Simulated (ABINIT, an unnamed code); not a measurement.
# SiO2 (Quartz): one start, several treatments of the self-energy, part 2 of 2

Wanted: the gap of SiO2 (Quartz) under several approximations, with cost.

ABINIT 10.8.3; LDA and many-body steps on it, plane waves. Known limits of the many-body steps: not at the basis limit; coarse k mesh.

So far. Step 5 (G0W0, Engel-Farid plasmon pole): Against G0W0 in ABINIT (3×3×4 mesh, 285 bands, screening to 176.9 eV, Godby-Needs plasmon pole), the gap moves by +0.119 eV. Step 6 (G0W0, von der Linden-Horsch plasmon pole): Against G0W0 in ABINIT (3×3×4 mesh, 285 bands, screening to 176.9 eV, Godby-Needs plasmon pole), the gap moves by +0.225 eV.

### Step 7. One-shot Hartree-Fock

This step: one-shot Hartree-Fock on LDA, plane waves, norm-conserving pseudopotentials.

File run.abi:

```
acell 3*1.0 Angstrom
rprim 
  4.915799999986 0.000000000003 0.000000000000
  -2.457899999996 4.257207679910 0.000000000000
  0.000000000000 0.000000000000 5.409100000000
ntypat 2
znucl 14 8
natom 9
typat 1 1 1 2 2 2 2 2 2
xred 
  0.530300000000 0.000000000000 0.333333333333
  0.000000000000 0.530300000000 0.666666666667
  0.469700000000 0.469700000000 -0.000000000000
  0.146200000000 0.414200000000 0.881000000000
  0.585800000000 0.732000000000 0.214333333333
  0.268000000000 0.853800000000 0.547666666667
  0.414200000000 0.146200000000 0.119000000000
  0.732000000000 0.585800000000 0.785666666667
  0.853800000000 0.268000000000 0.452333333333
pp_dirpath "pseudos"
pseudos "Si.upf, O.upf"
ecut 36
ngkpt 3 3 4
nshiftk 1
shiftk 0 0 0
kptopt 1
chksymbreak 0
istwfk *1
occopt 1
irdwfk 1
optdriver 4
nband 28
gwcalctyp 5
ecutsigx 36
symsigma 1
nkptgw 2
kptgw 
  0.3333333333 0.3333333333 0.0000000000
  0.0000000000 0.0000000000 0.0000000000
bdgw 
  22 26
  23 27
ixc_sigma 40
fftgw 31
indata_prefix "in"
outdata_prefix "out"
tmpdata_prefix "tmp"
```

Started as:

```console
$ OMP_NUM_THREADS=1 mpirun -n 14 abinit run.abi > log
```

Numbers of over 12 decimals in the logs are rounded to 6 here.

Log:

```text
.Version 10.8.3 of ABINIT. v10.8.2 released Aug 2026.

 Symmetries : space group P3_1 2 1 (#152); Bravais hP (primitive hexag.)
[... echo of the input left out ...]
== DATASET  1 ==================================================================
-   mpi_nproc: 14, omp_nthreads: 1 (-1 if OMP is not activated)

--- !DatasetInfo
iteration_state: {dtset: 1, }
dimensions: {natom: 9, nkpt: 10, mband: 28, nsppol: 1, nspinor: 1, nspden: 1, mpw: 7935, }
cutoff_energies: {ecut:  36.0, pawecutdg:  -1.0, }
[...]
Band     E0 <VxcDFT>   SigX SigC(E0)      Z dSigC/dE  Sig(E)    E-E0       E
[...]
26   9.156 -10.834  -5.317   0.000   1.000   0.000  -5.317   5.517  14.673
       27   9.156 -10.834  -5.317   0.000   1.000   0.000  -5.317   5.517  14.673

== END DATASET(S) ==============================================================
================================================================================

 -outvars: echo values of variables after computation  --------
           etotal      0.0000000000E+00
            nband          28
             nkpt          10
          spgroup         152
 [... the other variables as echoed above ...]

 Calculation completed.
```

This step gave:

| Property | Result |
| --- | --- |
| quasiparticle gap on the points computed | 16.45 eV |
| starting gap on the mesh | 5.801 eV |
| k of the valence top | 0.3333, 0.3333, 0 |
| k of the conduction bottom | 0, 0, 0 |
| least direct quasiparticle gap on the computed points | 16.79 eV |

Against G0W0 in ABINIT (3×3×4 mesh, 285 bands, screening to 176.9 eV, Godby-Needs plasmon pole), the gap moves by +7.604 eV.

### Step 8. Screening, 3×3×4 mesh, 285 bands, screening to 176.9 eV

This step: RPA screening on LDA, plane waves, norm-conserving pseudopotentials.

Changes to run.abi since step 7:

```diff
@@ -30,16 +30,14 @@
 irdwfk 1
-optdriver 4
-nband 28
-gwcalctyp 5
-ecutsigx 36
-symsigma 1
-nkptgw 2
-kptgw 
-  0.3333333333 0.3333333333 0.0000000000
-  0.0000000000 0.0000000000 0.0000000000
-bdgw 
-  22 26
-  23 27
-ixc_sigma 40
-fftgw 31
+optdriver 3
+nband 285
+ecuteps 6.5
+inclvkb 2
+awtr 1
+symchi 1
+gwcalctyp 2
+nfreqre 16
+freqremax 40 eV
+nfreqim 8
+spmeth 1
+nomegasf 120
 indata_prefix "in"
```

Started as:

```console
$ OMP_NUM_THREADS=1 mpirun -n 16 abinit run.abi > log
```

Log:

```text
.Version 10.8.3 of ABINIT. v10.8.2 released Aug 2026.

 Symmetries : space group P3_1 2 1 (#152); Bravais hP (primitive hexag.)
[... echo of the input left out ...]
== DATASET  1 ==================================================================
-   mpi_nproc: 16, omp_nthreads: 1 (-1 if OMP is not activated)

--- !DatasetInfo
iteration_state: {dtset: 1, }
dimensions: {natom: 9, nkpt: 10, mband: 285, nsppol: 1, nspinor: 1, nspden: 1, mpw: 7935, }
cutoff_energies: {ecut:  36.0, pawecutdg:  -1.0, }
electrons: {nelect:   4.80000000E+01, charge:   0.00000000E+00, occopt:   1.00000000E+00, tsmear:   1.00000000E-02, }

 SCREENING: Calculation of the susceptibility and dielectric matrices

 Based on a program developped by R.W. Godby, V. Olevano, G. Onida, and L. Reining.
 Incorporated in ABINIT by V. Olevano, G.-M. Rignanese, and M. Torrent.
.Using double precision arithmetic ; gwpc =  8

[... cell and pseudopotentials left out ...]
--------------------------------------------------------------------------------

 ==== K-mesh for the wavefunctions ====
 Number of points in the irreducible wedge :    10
[... list of points left out ...]
 Together with  6 symmetry operations and time-reversal symmetry
 yields    36 points in the full Brillouin Zone.

 ==== Q-mesh for the screening function ====
 Number of points in the irreducible wedge :    10
[... list of points left out ...]
 Together with  6 symmetry operations and time-reversal symmetry
 yields    36 points in the full Brillouin Zone.

 setmesh: FFT mesh size selected  =    36x   36x   45
          total number of points  =        58320

 vcoul_init : cutoff-mode = AUXILIARY_FUNCTION
 q-points for optical limit:   1
     1)      0.000010    0.000020    0.000030

- screening: taking advantage of time-reversal symmetry
- Maximum band index for partially occupied states nbvw = 24
- Remaining bands to be divided among processors   nbcw = 261
- Number of bands treated by each node ~16

 Number of electrons calculated from density =   48.0000; Expected =   48.0000
 average of density, n =  0.062835
 r_s =    1.5604
 omega_plasma =   24.1800 [eV]

 calculating chi0 at frequencies [eV] :
  1    0.000000E+00    0.000000E+00
  2    2.666667E+00    0.000000E+00
  3    5.333333E+00    0.000000E+00
[...]
23    0.000000E+00    6.158219E+01
 24    0.000000E+00    8.670840E+01

--------------------------------------------------------------------------------
  q-point number  1        q = ( 0.000000, 0.000000, 0.000000) [r.l.u.]
--------------------------------------------------------------------------------
[... chi0 elements left out ...]
  [... further frequencies ...]

 No. of calculated frequencies >  15, stop printing
 For q-point:  0.000010 0.000020 0.000030
  dielectric constant =   2.3855
  dielectric constant without local fields =   2.6058

  Average fulfillment of the sum rule on Im[epsilon] for q-point    1 :     75.43  [%]
[... wings left out ...]
  q-point number  2        q = ( 0.333333, 0.000000, 0.000000) [r.l.u.]
--------------------------------------------------------------------------------
[... chi0 elements left out ...]
  [... further frequencies ...]

 No. of calculated frequencies >  15, stop printing
  Average fulfillment of the sum rule on Im[epsilon] for q-point    2 :     79.83  [%]

 [... 8 further q-points ...]
```

This step gave:

| Item | Value |
| --- | --- |
| ε∞ with local fields, on this mesh, along the program's q direction | 2.385 |
| the same without local fields | 2.606 |
| plasma frequency | 24.18 eV |
| plane waves in the screening matrix | 575 |

### Step 9. G0W0, contour deformation

This step: G0W0 on LDA, plane waves, norm-conserving pseudopotentials.

Changes to run.abi since step 8:

```diff
@@ -30,14 +30,17 @@
 irdwfk 1
-optdriver 3
+optdriver 4
 nband 285
+gwcalctyp 2
+ecutsigx 36
+symsigma 1
+nkptgw 2
+kptgw 
+  0.3333333333 0.3333333333 0.0000000000
+  0.0000000000 0.0000000000 0.0000000000
+bdgw 
+  22 26
+  23 27
 ecuteps 6.5
-inclvkb 2
-awtr 1
-symchi 1
-gwcalctyp 2
-nfreqre 16
-freqremax 40 eV
-nfreqim 8
-spmeth 1
-nomegasf 120
+irdscr 1
+gwmem 01
 indata_prefix "in"
```

Log:

```text
.Version 10.8.3 of ABINIT. v10.8.2 released Aug 2026.

 Symmetries : space group P3_1 2 1 (#152); Bravais hP (primitive hexag.)
[... echo of the input left out ...]
== DATASET  1 ==================================================================
-   mpi_nproc: 16, omp_nthreads: 1 (-1 if OMP is not activated)

--- !DatasetInfo
iteration_state: {dtset: 1, }
dimensions: {natom: 9, nkpt: 10, mband: 285, nsppol: 1, nspinor: 1, nspden: 1, mpw: 7935, }
cutoff_energies: {ecut:  36.0, pawecutdg:  -1.0, }
[...]
Band     E0 <VxcDFT>   SigX SigC(E0)      Z dSigC/dE  Sig(E)    E-E0       E
[...]
27   9.156 -10.834  -5.317  -3.534   0.856  -0.168  -9.137   1.697  10.853
       27   0.000   0.000   0.000  -0.000   0.000   0.000  -0.000  -0.000  -0.000

== END DATASET(S) ==============================================================
================================================================================

 -outvars: echo values of variables after computation  --------
           etotal      0.0000000000E+00
            nband         285
             nkpt          10
          spgroup         152
 [... the other variables as echoed above ...]

 Calculation completed.
```

This step gave:

```
G0W0 gap on the points computed              : 8.862 eV
starting gap on the mesh                     : 5.801 eV
k of the valence top                         : 0.3333, 0.3333, 0
k of the conduction bottom                   : 0, 0, 0
least direct G0W0 gap on the computed points : 9.227 eV
```

Against G0W0 in ABINIT (3×3×4 mesh, 285 bands, screening to 176.9 eV, Godby-Needs plasmon pole), the gap moves by +0.015 eV.

### Step 10. Side by side

| run | mesh | bands | screening cutoff (eV) | DFT gap (eV) | gap on the mesh (eV) | direct (eV) | ε∞ used |
| --- | --- | --- | --- | --- | --- | --- | --- |
| G0W0, Godby-Needs plasmon pole | 3×3×4 | 285 | 176.9 | 5.801 | 8.847 | 9.219 | 2.38 |
| G0W0, Engel-Farid plasmon pole | 3×3×4 | 285 | 176.9 | 5.801 | 8.966 | 9.341 | 2.38 |
| G0W0, von der Linden-Horsch plasmon pole | 3×3×4 | 285 | 176.9 | 5.801 | 9.072 | 9.471 | 2.38 |
| one-shot Hartree-Fock | 3×3×4 | - | - | 5.801 | 16.451 | 16.786 | - |
| G0W0, contour deformation | 3×3×4 | 285 | 176.9 | 5.801 | 8.862 | 9.227 | 2.39 |

### Step 11. Results

```json
{
  "G0W0, Godby-Needs plasmon pole": "8.847 eV",
  "G0W0, Engel-Farid plasmon pole": "8.966 eV",
  "G0W0, von der Linden-Horsch plasmon pole": "9.072 eV",
  "one-shot Hartree-Fock": "16.451 eV",
  "G0W0, contour deformation": "8.862 eV",
  "known limits": "not at the basis limit; coarse k mesh"
}
```

G0W0, Engel-Farid plasmon pole: +0.119 eV against G0W0, Godby-Needs plasmon pole. G0W0, von der Linden-Horsch plasmon pole: +0.225 eV against G0W0, Godby-Needs plasmon pole. One-shot Hartree-Fock: +7.604 eV against G0W0, Godby-Needs plasmon pole. G0W0, contour deformation: +0.015 eV against G0W0, Godby-Needs plasmon pole. Bare exchange alone opens the gap to 16.45 eV; against G0W0, correlation takes back 7.60 eV. Bands and cutoff are finite, so the gap is not at the basis limit. The miss can reach some tenths of an eV and take either sign; the mesh is an error of its own. In the G0W0 runs levels were corrected at 2 k points alone, so a gap called «on the mesh» is the least over those, and an edge elsewhere would be missed. The 3×3×4 mesh is coarse for this cell, which bears on the long-range parts of exchange and screening.

[Paths, hosts, dates, memory and timing lines, banners, echoed tables and standing remarks are left out of the program output.]

[Logs are printed without paths, hosts, clocks, repeated set-up lines and the standing remarks that a program may print on its own settings, such as how far it seeks lower states.]

[Runs of the session that timed out or met a known fault of the program may be left out.]

[Hosts, paths, dates, database ids (printed as entryN), source tags and the programs' standing remarks are cut or masked in the printed files.]

[G0W0 gaps are taken among the corrected bands and points alone; a level outside them can change the order at an edge.]

[Where the unnamed code stands beside ABINIT at settings called matched, ABINIT's density can come from a denser mesh and the files from another edition; pairs whose starting gaps differed by over 0.03 eV were left out, so agreement reads better than it is.]
